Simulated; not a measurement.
# Calculated records

```json
{"subject": "Lattice dynamics of TiNi (Pm-3m)", "lattice_ang": [[2.9696, -0.0, 0.0], [-0.0, 2.9696, 0.0], [0.0, 0.0, 2.9696]], "atoms": [["Ti", 0.5, 0.5, 0.5], ["Ni", 0.0, 1.0, 1.0]], "method": "DFT PBEsol, scalar-relativistic, plane waves, PAW", "program": "unnamed code", "settings_of_one_run": "cutoff 420 eV, 12×12×12 k-mesh, 4×4×4 q-mesh, Methfessel-Paxton occupations, smearing width 0.15 eV", "cost": "4 runs, 3.7 min in all on 4 threads of Arm Neoverse V2, shared host (the runs of this entry)", "notes": "This run has no spin polarisation, although Ni can carry a moment. The program’s warnings: vibrations at or below zero. With no gap, or one that is small against the smearing, the frequencies hang on the k mesh and the smearing, most of all near Kohn anomalies. The phonon runs are without spin polarisation, although Ni often carries a moment. These are harmonic frequencies at zero temperature: anharmonic shifts, linewidths and thermal expansion are left out.", "results": {"space_group_after_relaxation_within_0p01_a": "Pm-3m", "volume_per_atom": "13.1 Å³", "electronic_character": "no gap on this mesh", "highest_optical_mode_at_the_zone_centre_no_lo_to_term": "215 cm⁻¹", "lowest_optical_zone_centre_mode": "215 cm⁻¹", "lowest_mode_on_the_q_mesh_acoustic_modes_at_gamma_apart": "-93.1 cm⁻¹", "highest_frequency_on_the_path_or_at_a_solved_wavevector": "290 cm⁻¹", "imaginary_modes_on_the_4x4x4_q_mesh": "yes"}}
```

[Logs are printed without paths, hosts, clocks, repeated set-up lines and the standing remarks that a program may print on its own settings, such as how far it seeks lower states.]

[Hosts, paths, dates, database ids (printed as entryN), source tags and the programs' standing remarks are cut or masked in the printed files.]
